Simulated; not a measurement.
# The substitutional impurity N_O in YOF (R-3m) at charge −1

Wanted: the geometry of N_O at charge −1 in YOF (R-3m), and the states that it brings. We take a cell of 36 host atoms with 1 O taken out and 1 N put in.

Calculated with an electronic-structure code; plane-wave PAW DFT, LDA; relaxation and single points of a defect supercell at fixed charge in a uniform background.

## 1. Set-up

The cell holds 36 atoms: 12 Y, 11 O, 12 F and 1 N. Its edges and angles: a = 7.476 Å, b = 11.213 Å, c = 6.556 Å, α = 73.4°, β = 73.4°, γ = 60.0°. It derives from YOF (space group R-3m). Nearest the centre at fractional (0.189, 0.460, 0.864): N9 at 0.00 Å, Y26 at 2.23 Å, Y8 at 2.23 Å, Y2 at 2.23 Å, Y7 at 2.24 Å, F30 at 2.67 Å, F18 at 2.67 Å, F12 at 2.67 Å. The cell carries charge −1.

As a file:

```xyz
36
Lattice="-3.7378 6.4740 0.0000 -11.2133 0.0000 0.0000 -1.8689 1.0790 6.1910" Properties=species:S:1:pos:R:3 pbc="T T T"
Y    -1.8689    1.0790    1.3955
Y    -5.6067    3.2370    4.7955
O    -3.7378    2.1580    5.3464
O    -3.7378    2.1580    0.8446
F    -5.6067    3.2370    2.4221
F    -1.8689    1.0790    3.7689
Y    -5.6067    1.0790    1.3955
Y    -9.3445    3.2370    4.7955
N    -7.4756    2.1580    5.3464
O    -7.4756    2.1580    0.8446
F    -9.3445    3.2370    2.4221
F    -5.6067    1.0790    3.7689
Y    -9.3445    1.0790    1.3955
Y   -13.0822    3.2370    4.7955
O   -11.2133    2.1580    5.3464
O   -11.2133    2.1580    0.8446
F   -13.0822    3.2370    2.4221
F    -9.3445    1.0790    3.7689
Y    -3.7378    4.3160    1.3955
Y    -7.4756    6.4740    4.7955
O    -5.6067    5.3950    5.3464
O    -5.6067    5.3950    0.8446
F    -7.4756    6.4740    2.4221
F    -3.7378    4.3160    3.7689
Y    -7.4756    4.3160    1.3955
Y   -11.2133    6.4740    4.7955
O    -9.3445    5.3950    5.3464
O    -9.3445    5.3950    0.8446
F   -11.2133    6.4740    2.4221
F    -7.4756    4.3160    3.7689
Y   -11.2133    4.3160    1.3955
Y   -14.9511    6.4740    4.7955
O   -13.0822    5.3950    5.3464
O   -13.0822    5.3950    0.8446
F   -14.9511    6.4740    2.4221
F   -11.2133    4.3160    3.7689
```

Screening for the image-charge correction: ε∞ = (3.59, 3.59, 3.34), ε0 = (12.42, 12.42, 11.52), computed on the host (DFPT, LDA).

The cell's shortest repeat is 6.6 Å.

## 2. Relaxation, LDA

Each atom starts 0.08 Å or so off its site in a random direction. Forces are taken at the zone centre alone. The cell holds 1 electron more than the neutral one, with a uniform background that keeps it neutral on the whole.

qm1.relax/input.yaml reads:

```yaml
crystal:
  lattice:
    - [-1.86889146, 3.23701496, 0.0]
    - [-3.73778292, 0.0, 0.0]
    - [-1.86889146, 1.07900499, 6.19099589]
  atoms:
    - { symbol: "Y", position: [0.25819558, 0.25819558, 0.22541327] }
    - { symbol: "Y", position: [0.74180442, 0.74180442, 0.77458673] }
    - { symbol: O, position: [0.37881006, 0.37881006, 0.86356983] }
    - { symbol: O, position: [0.62118994, 0.62118994, 0.13643017] }
    - { symbol: F, position: [0.86959249, 0.86959249, 0.39122252] }
    - { symbol: F, position: [0.13040751, 0.13040751, 0.60877748] }
  supercell: [2, 3, 1]
  defects: [{ substitution: { at: 8, symbol: "N" } }]
total_charge: -1
basis:
  ecutwfc: 420
  xc_grid: 2
hamiltonian:
  xc: lda
kpoints:
  mp_grid: { grid: [1, 1, 1] }
scf:
  occupations: { method: fixed }
  max_iter: 100
output:
  forces: true
  charged_corrections:
    epsilon: [3.59, 3.59, 3.34]
    static_epsilon: [12.42, 12.42, 11.52]
relax:
  f_tol: 0.02
  max_steps: 80
  random_displacement: { amplitude: 0.08, seed: 272 }
checkpoint:
  write: "../qm1.relax.run"
  compress: false
  write_wavefunctions: true
  write_every: 100000
```

The run is started by

```sh
$ dft run input.yaml --threads 2 --pin off --max-ram 3768MiB --backend cpu --events-out ev --progress --plain --runs-dir out
```

Numbers of over 12 decimals in the logs are rounded to 6 here.

What it wrote:

```text
[... repeated set-up lines and file paths are left out, and long positions are rounded to six places ...]
Engine: dft, aarch64-unknown-linux-gnu
Pseudopotentials: kind: paw
Pseudopotential: Y, paw, valence charge 11, recommended cutoff 420 eV (normal), Y.paw
Pseudopotential: O, paw, valence charge 6, recommended cutoff 420 eV (normal), O.paw
Pseudopotential: F, paw, valence charge 7, recommended cutoff 420 eV (normal), F.paw
Pseudopotential: N, paw, valence charge 5, recommended cutoff 420 eV (normal), N.paw
Functional definition: SPW92
  exchange = slater_x
  correlation = pw_c
Crystal: 36 atoms, lattice volume = 449.439 Å³
Basis set: ecut = 420 eV, 8753 PW (Γ), exchange–correlation on 100×150×90 points (8 copies of the dense FFT grid, shifted against one another)
Bands: 180, of which v1, the nominal top of the filled ones, is band 144 counted from 1 (143 counted from 0)
Symmetry: 1 space group operations
k-points: 1
Non-local potential: Y, projectors of the file, l = 0: 3, l = 1: 2, l = 2: 2, l = 3: 1
Non-local potential: O, projectors of the file, l = 0: 2, l = 1: 2, l = 2: 1
Non-local potential: F, projectors of the file, l = 0: 2, l = 1: 2, l = 2: 1
Non-local potential: N, projectors of the file, l = 0: 2, l = 1: 2, l = 2: 1
PAW form: soft (Blöchl's): semilocal exchange-correlation on the pseudo side does not see the compensation charge
PAW frozen core: Y, regenerated for the run's functional, and the local potential with it (the file was generated under x = pbe(κ = 0.804, μ = 0.219515), c = pbe(β = 0.066725))
PAW frozen core: O, regenerated for the run's functional, and the local potential with it (the file was generated under x = pbe(κ = 0.804, μ = 0.219515), c = pbe(β = 0.066725))
PAW frozen core: F, regenerated for the run's functional, and the local potential with it (the file was generated under x = pbe(κ = 0.804, μ = 0.219515), c = pbe(β = 0.066725))
PAW frozen core: N, regenerated for the run's functional, and the local potential with it (the file was generated under x = pbe(κ = 0.804, μ = 0.219515), c = pbe(β = 0.066725))
PAW one-centre angular grid: Y, 590 points (default); XC on 64 Gauss nodes
PAW one-centre angular grid: O, 110 points (default); XC on 64 Gauss nodes
PAW one-centre angular grid: F, 110 points (default); XC on 64 Gauss nodes
PAW one-centre angular grid: N, 110 points (default); XC on 64 Gauss nodes
Initial density: superposition of atomic densities (neutral atoms scaled as one to the charged cell's electrons: chi_scale 0, normalization atom), corrected by the library's trained network
Initial wavefunctions: pseudopotential atomic-orbital guess
Functional: x = slater, c = lda
SCF iter   1: F=—  HF=-61019.490081 eV  |F-HF|=—  |Δ(HF+E_count)|=         —  Δρ=2.65e-2  dr2=2.59e0  ethr=1.77e-3  ⟨swp⟩=4.0  Hψ=507  notcnv=0  defer=33
preconditioner: auto → Resta (q_TF=auto, 2.533 Å⁻¹)  ε∞=3.9  [insulator: Δε(μ)=4.068 eV  Ē_g=16.776 eV  n_scr=120 (ndim 8)  ℏωp=28.5 eV  f_vac=0.050  ε∞_Penn≈3.9]
SCF iter   2: F=—  HF=-61018.819338 eV  |F-HF|=—  |Δ(HF+E_count)|=   6.71e-1  Δρ=7.38e-3  dr2=1.43e-1  ethr=8.99e-4  ⟨swp⟩=2.0  Hψ=316  notcnv=0  defer=33
SCF iter   3: F=—  HF=-61018.786452 eV  |F-HF|=—  |Δ(HF+E_count)|=   3.29e-2  Δρ=3.12e-3  dr2=4.78e-2  ethr=4.97e-5  ⟨swp⟩=3.0  Hψ=268  notcnv=0  defer=34
SCF iter   4: F=—  HF=-61018.777436 eV  |F-HF|=—  |Δ(HF+E_count)|=   9.02e-3  Δρ=2.31e-3  dr2=2.31e-2  ethr=1.66e-5  ⟨swp⟩=3.0  Hψ=227  notcnv=0  defer=34
SCF iter   5: F=—  HF=-61018.771891 eV  |F-HF|=—  |Δ(HF+E_count)|=   5.55e-3  Δρ=4.09e-4  dr2=8.98e-4  ethr=8.03e-6  ⟨swp⟩=2.0  Hψ=267  notcnv=0  defer=34
SCF iter   6: F=—  HF=-61018.772699 eV  |F-HF|=—  |Δ(HF+E_count)|=   8.09e-4  Δρ=1.86e-4  dr2=1.41e-4  ethr=3.12e-7  ⟨swp⟩=2.0  Hψ=223  notcnv=0  defer=34
SCF iter   7: F=—  HF=-61018.772682 eV  |F-HF|=—  |Δ(HF+E_count)|=   1.77e-5  Δρ=5.28e-5  dr2=1.03e-5  ethr=4.90e-8  ⟨swp⟩=2.0  Hψ=234  notcnv=0  defer=34
SCF iter   8: F=-61018.772684 eV  HF=-61018.772683 eV  |F-HF|=1.93e-7  |Δ(HF+E_count)|=   1.69e-6  Δρ=1.33e-5  dr2=7.35e-7  ethr=3.47e-9  ⟨swp⟩=3.0  Hψ=448  notcnv=0
SCF 1 converged in 8 iterations: F = -61018.772684 eV  dr2 = 7.35e-7
  greatest PAW one-centre occupation: 0.993 electrons in one spin orbital (limit 2), on the Y atom at site 24 (counted from 0), in its partial waves of l = 0
relax step   1: F+E_penalty+E_count = -61018.77268367 eV  Δ(F+E_penalty+E_count) = +0.000e0 eV  max|allowed force component| = 2.003e0 eV/Å  Δτ_max = 0.0000 Å  (8 SCF iters, dr2 threshold 1.00e-5 eV, accepted)
[... the SCF cycles and remarks between the steps are left out from here to the last step ...]
relax step   2: F+E_penalty+E_count = -61019.62209209 eV  Δ(F+E_penalty+E_count) = -8.494e-1 eV  max|allowed force component| = 1.334e0 eV/Å  Δτ_max = 0.1937 Å  (7 SCF iters, dr2 threshold 1.00e-4 eV, accepted)
relax step   3: F+E_penalty+E_count = -61020.01538266 eV  Δ(F+E_penalty+E_count) = -3.933e-1 eV  max|allowed force component| = 4.465e-1 eV/Å  Δτ_max = 0.1341 Å  (6 SCF iters, dr2 threshold 1.00e-4 eV, accepted)
relax step   4: F+E_penalty+E_count = -61019.99250141 eV  Δ(F+E_penalty+E_count) = +2.288e-2 eV  max|allowed force component| = 3.719e-1 eV/Å  Δτ_max = 0.0430 Å  (5 SCF iters, dr2 threshold 2.23e-5 eV, rejected (line search))
relax step   5: F+E_penalty+E_count = -61020.04644667 eV  Δ(F+E_penalty+E_count) = -3.106e-2 eV  max|allowed force component| = 7.753e-2 eV/Å  Δτ_max = 0.0212 Å  (8 SCF iters, accepted)
relax step   6: F+E_penalty+E_count = -61020.05114941 eV  Δ(F+E_penalty+E_count) = -4.703e-3 eV  max|allowed force component| = 3.489e-2 eV/Å  Δτ_max = 0.0144 Å  (7 SCF iters, accepted)
SCF iter   1: F=—  HF=-61020.051269 eV  |F-HF|=—  |Δ(HF+E_count)|=         —  Δρ=4.45e-4  dr2=7.18e-4  ethr=2.11e-6  ⟨swp⟩=4.0  Hψ=330  notcnv=0  defer=34
SCF iter   2: F=—  HF=-61020.051075 eV  |F-HF|=—  |Δ(HF+E_count)|=   1.94e-4  Δρ=2.04e-4  dr2=1.44e-4  ethr=2.49e-7  ⟨swp⟩=2.0  Hψ=265  notcnv=0  defer=30
SCF iter   3: F=—  HF=-61020.051041 eV  |F-HF|=—  |Δ(HF+E_count)|=   3.42e-5  Δρ=8.90e-5  dr2=3.22e-5  ethr=5.01e-8  ⟨swp⟩=2.0  Hψ=242  notcnv=0  defer=30
SCF iter   4: F=—  HF=-61020.051843 eV  |F-HF|=—  |Δ(HF+E_count)|=   8.02e-4  Δρ=2.25e-5  dr2=1.42e-6  ethr=1.12e-8  ⟨swp⟩=2.0  Hψ=234  notcnv=0  defer=30
SCF iter   5: F=—  HF=-61020.051843 eV  |F-HF|=—  |Δ(HF+E_count)|=   2.20e-7  Δρ=6.06e-6  dr2=1.59e-7  ethr=4.92e-10  ⟨swp⟩=2.0  Hψ=223  notcnv=0  defer=30
SCF iter   6: F=-61020.051843 eV  HF=-61020.051843 eV  |F-HF|=1.41e-8  |Δ(HF+E_count)|=   2.19e-8  Δρ=2.76e-6  dr2=2.97e-8  ethr=3.47e-11  ⟨swp⟩=4.0  Hψ=544  notcnv=0
SCF 7 converged in 6 iterations: F = -61020.051843 eV  dr2 = 2.97e-8
relax step   7: F+E_penalty+E_count = -61020.05184294 eV  Δ(F+E_penalty+E_count) = -6.935e-4 eV  max|allowed force component| = 1.607e-2 eV/Å  Δτ_max = 0.0046 Å  (6 SCF iters, accepted)
NSCF: frozen V_eff on 1 k-points
the band table was solved once a step of the walk had ended and its energy, with any forces and stress, was formed, with the checks that follow a solve (807 applications of the Hamiltonian). They found nothing against the state; [...]
SCF converged after 6 iterations
Free energy (F): -61020.051843 eV
Harris-Foulkes:  -61020.051843 eV  (|F-HF|=1.41e-8)
Internal energy: -61020.051843 eV  (E = F + TS)
E sigma→0 (E₀):  -61020.051843 eV
Fermi energy:    9.666531 eV
--- Per-component energies (eV) ---
  E_band       = -1112.812578
  E_kinetic    = 8257.986043
  E_local      = -15861.659803  (includes V_loc(G=0)·N_el)
  E_nonlocal   = 2152.923297
  E_hartree    = 5505.983218
  E_xc         = -3900.720145
  E_vxc        = -4757.545684  (∫ρ·V_xc dr)
  E_paw        = -36686.436563  (= ΣΔE_a)
  E_vpaw       = -1916.535425  (= ΣTr[D̂ρ^β])
  E_aug_tail   = 0.052322  (compensation charges beyond the density's cutoff)
  E_ewald      = -20494.640442
  E_core_change = 6.460231  (= ΣΔE_core)
  E_smearing   = -0.000000  (= −TS)
  E_closure    = 0.000000  (closes the sum)
  E_deformation_potential = -19.240819  (in the stress; not in F)
  Σ components = -61020.051843   (vs F -61020.051843, Δ=0.00e0)
--- Forces (eV/Å), atoms counted from 1 ---
  atom   1  Y     -0.00305480    -0.00812324     0.00511023
  atom   2  Y      0.00877311     0.00280258    -0.00333261
  atom   3  O     -0.00039881    -0.00069949    -0.00509687
  atom   4  O     -0.00008441     0.00192497    -0.00693364
  atom   5  F      0.00568196    -0.00058702    -0.00031773
  atom   6  F      0.00041499    -0.00081657     0.00579395
  atom   7  Y     -0.00409810    -0.00052349     0.01192505
  atom   8  Y      0.00414952     0.00299058    -0.00173698
  atom   9  N     -0.01040261    -0.01606941    -0.00003560
  atom  10  O      0.00452942     0.00734462     0.00536720
  atom  11  F     -0.00173490     0.00017949     0.00239301
  atom  12  F      0.00342085     0.00048732    -0.00159455
  atom  13  Y     -0.00243146    -0.00355346     0.00558336
  atom  14  Y      0.00158499     0.00078656     0.00200716
  atom  15  O      0.00051604    -0.00421295     0.00171682
  atom  16  O      0.00260272     0.00673819    -0.00133686
  atom  17  F     -0.00200022    -0.00276239    -0.00549537
  atom  18  F     -0.00328027    -0.00435243    -0.00139881
  atom  19  Y     -0.00864592    -0.00334118     0.00186221
  atom  20  Y     -0.00048512     0.00469257    -0.00496695
  atom  21  O     -0.00098232    -0.00420481     0.00017870
  atom  22  O     -0.00162817     0.00263141    -0.00110224
  atom  23  F     -0.00095322     0.00484802     0.00059683
  atom  24  F      0.00201823     0.00356649     0.00235283
  atom  25  Y      0.00208128    -0.00581731     0.00172216
  atom  26  Y      0.00039473     0.01309083    -0.00889648
  atom  27  O     -0.00210295    -0.00345601    -0.00735996
  atom  28  O      0.00432334     0.00356737     0.00456224
  atom  29  F      0.00463344     0.00016502     0.00025074
  atom  30  F     -0.00091095     0.00188838     0.00247448
  atom  31  Y     -0.00579630    -0.00349848    -0.00543305
  atom  32  Y      0.00455597     0.00773295     0.00126061
  atom  33  O     -0.00311510    -0.00416097     0.00539323
  atom  34  O      0.00346064     0.00280181     0.00077975
  atom  35  F     -0.00041276    -0.00029332    -0.00955492
  atom  36  F     -0.00065086    -0.00178170     0.00325424
  max |Σ_I F_I| component: 2.81e-5 eV/Å
--- Charged-cell corrections in eV (Makov–Payne, q = -1.000 e, ε = [12.420, 12.420, 11.520]) ---
  F (periodic)     = -61020.051843  (uncorrected; the corrections below are reported, never added to it)
  E_corr1          = +0.212846  (monopole, q²α_M/2ε̄L, of the cell on which ε is isotropic)
  F Makov-Payne    = -61019.838997  (F + E_corr1; no measured alignment; for a localised charge, not one spread in a band: unchecked)
  no potential alignment in this run, which stands beside a crystal: run the host's input off dft write-host-input, and read the two finished runs by dft place-levels (neither reads a slab, a wire or a sheet, whose cell leaves a vacuum)
--- Band table (eV) ---
  k-point 0: bands = ["-30.8336", "-30.7886", "-30.7662", "-30.7610", [... 172 left out ...] "16.6187", "16.6667", "16.7286", "17.0229"]
--- Relaxed structure (7 steps of the walk, 6 accepted, 0 SCFs on fresh bases) ---
  F+E_penalty+E_count = -61020.05184294 eV   max|allowed force component| = 1.607e-2 eV/Å
  atoms:
    - { symbol: Y, position: [0.130334, 0.084707, 0.224813] }
    - { symbol: Y, position: [0.365997, 0.253807, 0.776551] }
    - { symbol: O, position: [0.191077, 0.123963, 0.864799] }
    - { symbol: O, position: [0.313534, 0.201898, 0.141385] }
    - { symbol: F, position: [0.435977, 0.289237, 0.391185] }
    - { symbol: F, position: [0.066028, 0.042293, 0.609565] }
    - { symbol: Y, position: [0.130939, 0.418079, 0.217299] }
    - { symbol: Y, position: [0.366479, 0.580162, 0.779910] }
    - { symbol: N, position: [0.191336, 0.459030, 0.865174] }
    - { symbol: O, position: [0.311388, 0.543488, 0.145171] }
    - { symbol: F, position: [0.431253, 0.625824, 0.399391] }
    - { symbol: F, position: [0.061644, 0.373154, 0.607195] }
    - { symbol: Y, position: [0.129571, 0.751200, 0.228360] }
    - { symbol: Y, position: [0.371987, 0.913905, 0.777178] }
    - { symbol: O, position: [0.188150, 0.793707, 0.866102] }
    - { symbol: O, position: [0.309881, 0.873399, 0.139144] }
    - { symbol: F, position: [0.434057, 0.956041, 0.393637] }
    - { symbol: F, position: [0.057023, 0.717868, 0.605910] }
    - { symbol: Y, position: [0.628988, 0.085263, 0.225933] }
    - { symbol: Y, position: [0.870956, 0.248865, 0.775573] }
    - { symbol: O, position: [0.692055, 0.124973, 0.864256] }
    - { symbol: O, position: [0.809914, 0.206980, 0.137097] }
    - { symbol: F, position: [0.939817, 0.287280, 0.386150] }
    - { symbol: F, position: [0.568246, 0.039182, 0.606952] }
    - { symbol: Y, position: [0.629269, 0.418009, 0.226464] }
    - { symbol: Y, position: [0.876568, 0.579435, 0.778303] }
    - { symbol: O, position: [0.691598, 0.456427, 0.865969] }
    - { symbol: O, position: [0.800942, 0.542801, 0.144484] }
    - { symbol: F, position: [0.935038, 0.623506, 0.392850] }
    - { symbol: F, position: [0.577006, 0.372361, 0.602521] }
    - { symbol: Y, position: [0.629388, 0.750448, 0.229876] }
    - { symbol: Y, position: [0.869026, 0.915427, 0.777963] }
    - { symbol: O, position: [0.689791, 0.792887, 0.868659] }
    - { symbol: O, position: [0.808869, 0.874464, 0.140695] }
    - { symbol: F, position: [0.934929, 0.959664, 0.391855] }
    - { symbol: F, position: [0.564113, 0.712767, 0.609923] }
```

Wall time 48 s (2 threads of Arm Neoverse N1, shared host); peak memory 0.56 GiB; 81 s of CPU time.

Step by step:

```tsv
step	energy less that of the first step (eV)	largest force component (eV/Å)
1	0.0000	2.0032
2	-0.8494	1.3341
3	-1.2427	0.4465
4	-1.2198	0.3719
5	-1.2738	0.0775
6	-1.2785	0.0349
7	-1.2792	0.0161
```

Relaxation step 4 was tried and not accepted.

The atoms that moved most (Å, from the sites as typed, ahead of the random displacement, the mean shift of all atoms taken out):

```tsv
atom	dx	dy	dz	length
F30	0.018	0.067	-0.049	0.085
F18	-0.050	-0.058	-0.028	0.082
O10	-0.053	0.012	0.044	0.070
O28	-0.005	-0.056	0.040	0.069
F12	0.058	-0.027	-0.020	0.067
Y2	-0.058	-0.032	0.002	0.066
Y7	0.024	0.001	-0.060	0.065
F11	-0.030	-0.016	0.041	0.053
```

Final coordinates:

```xyz
36
Lattice="-3.7378 6.4740 0.0000 -11.2133 0.0000 0.0000 -1.8689 1.0790 6.1910" Properties=species:S:1:pos:R:3 pbc="T T T"
Y    -1.8572    1.0864    1.3918
Y    -5.6653    3.2074    4.8076
O    -3.7205    2.1702    5.3540
O    -3.7001    2.1824    0.8753
F    -5.6040    3.2446    2.4218
F    -1.8603    1.0852    3.7738
Y    -5.5836    1.0822    1.3453
Y    -9.3329    3.2141    4.8284
N    -7.4794    2.1722    5.3563
O    -7.5295    2.1726    0.8988
F    -9.3759    3.2229    2.4726
F    -5.5495    1.0543    3.7591
Y    -9.3346    1.0852    1.4138
Y   -13.0908    3.2468    4.8115
O   -11.2220    2.1526    5.3620
O   -11.2120    2.1563    0.8614
F   -13.0785    3.2348    2.4370
F    -9.3952    1.0229    3.7512
Y    -3.7293    4.3159    1.3988
Y    -7.4955    6.4754    4.8016
O    -5.6033    5.4129    5.3506
O    -5.6044    5.3913    0.8488
F    -7.4559    6.5011    2.3907
F    -3.6977    4.3337    3.7576
Y    -7.4626    4.3183    1.4020
Y   -11.2284    6.5147    4.8185
O    -9.3215    5.4118    5.3612
O    -9.3504    5.3412    0.8945
F   -11.2208    6.4774    2.4321
F    -7.4582    4.3857    3.7302
Y   -11.1972    4.3227    1.4232
Y   -14.9672    6.4655    4.8164
O   -13.0926    5.4030    5.3779
O   -13.0920    5.3885    0.8710
F   -14.9879    6.4756    2.4260
F   -11.2409    4.3102    3.7760
```

The largest force component ends at 0.0161 eV/Å, within the tolerance of 0.02 eV/Å. The energy fell by 1.28 eV, counted from the randomly displaced start.

Neighbours of N9 at the end:

```tsv
atom	distance (Å)
Y2	2.159
Y7	2.180
Y8	2.191
Y26	2.198
F12	2.743
F30	2.747
F18	2.751
O4	2.786
O10	2.802
O28	2.819
```

[end of part 1 of 2]

[Logs are printed without paths, hosts, clocks, repeated set-up lines and the standing remarks that a program may print on its own settings, such as how far it seeks lower states.]

[Hosts, paths, dates, database ids (printed as entryN), source tags and the programs' standing remarks are cut or masked in the printed files.]

[A defect's name tells the site on which it was built; relaxed atoms can leave that site.]

[For some hosts the program warned that the k-mesh of the response run may be too coarse for force constants and the static dielectric constant; such warnings are not shown here.]
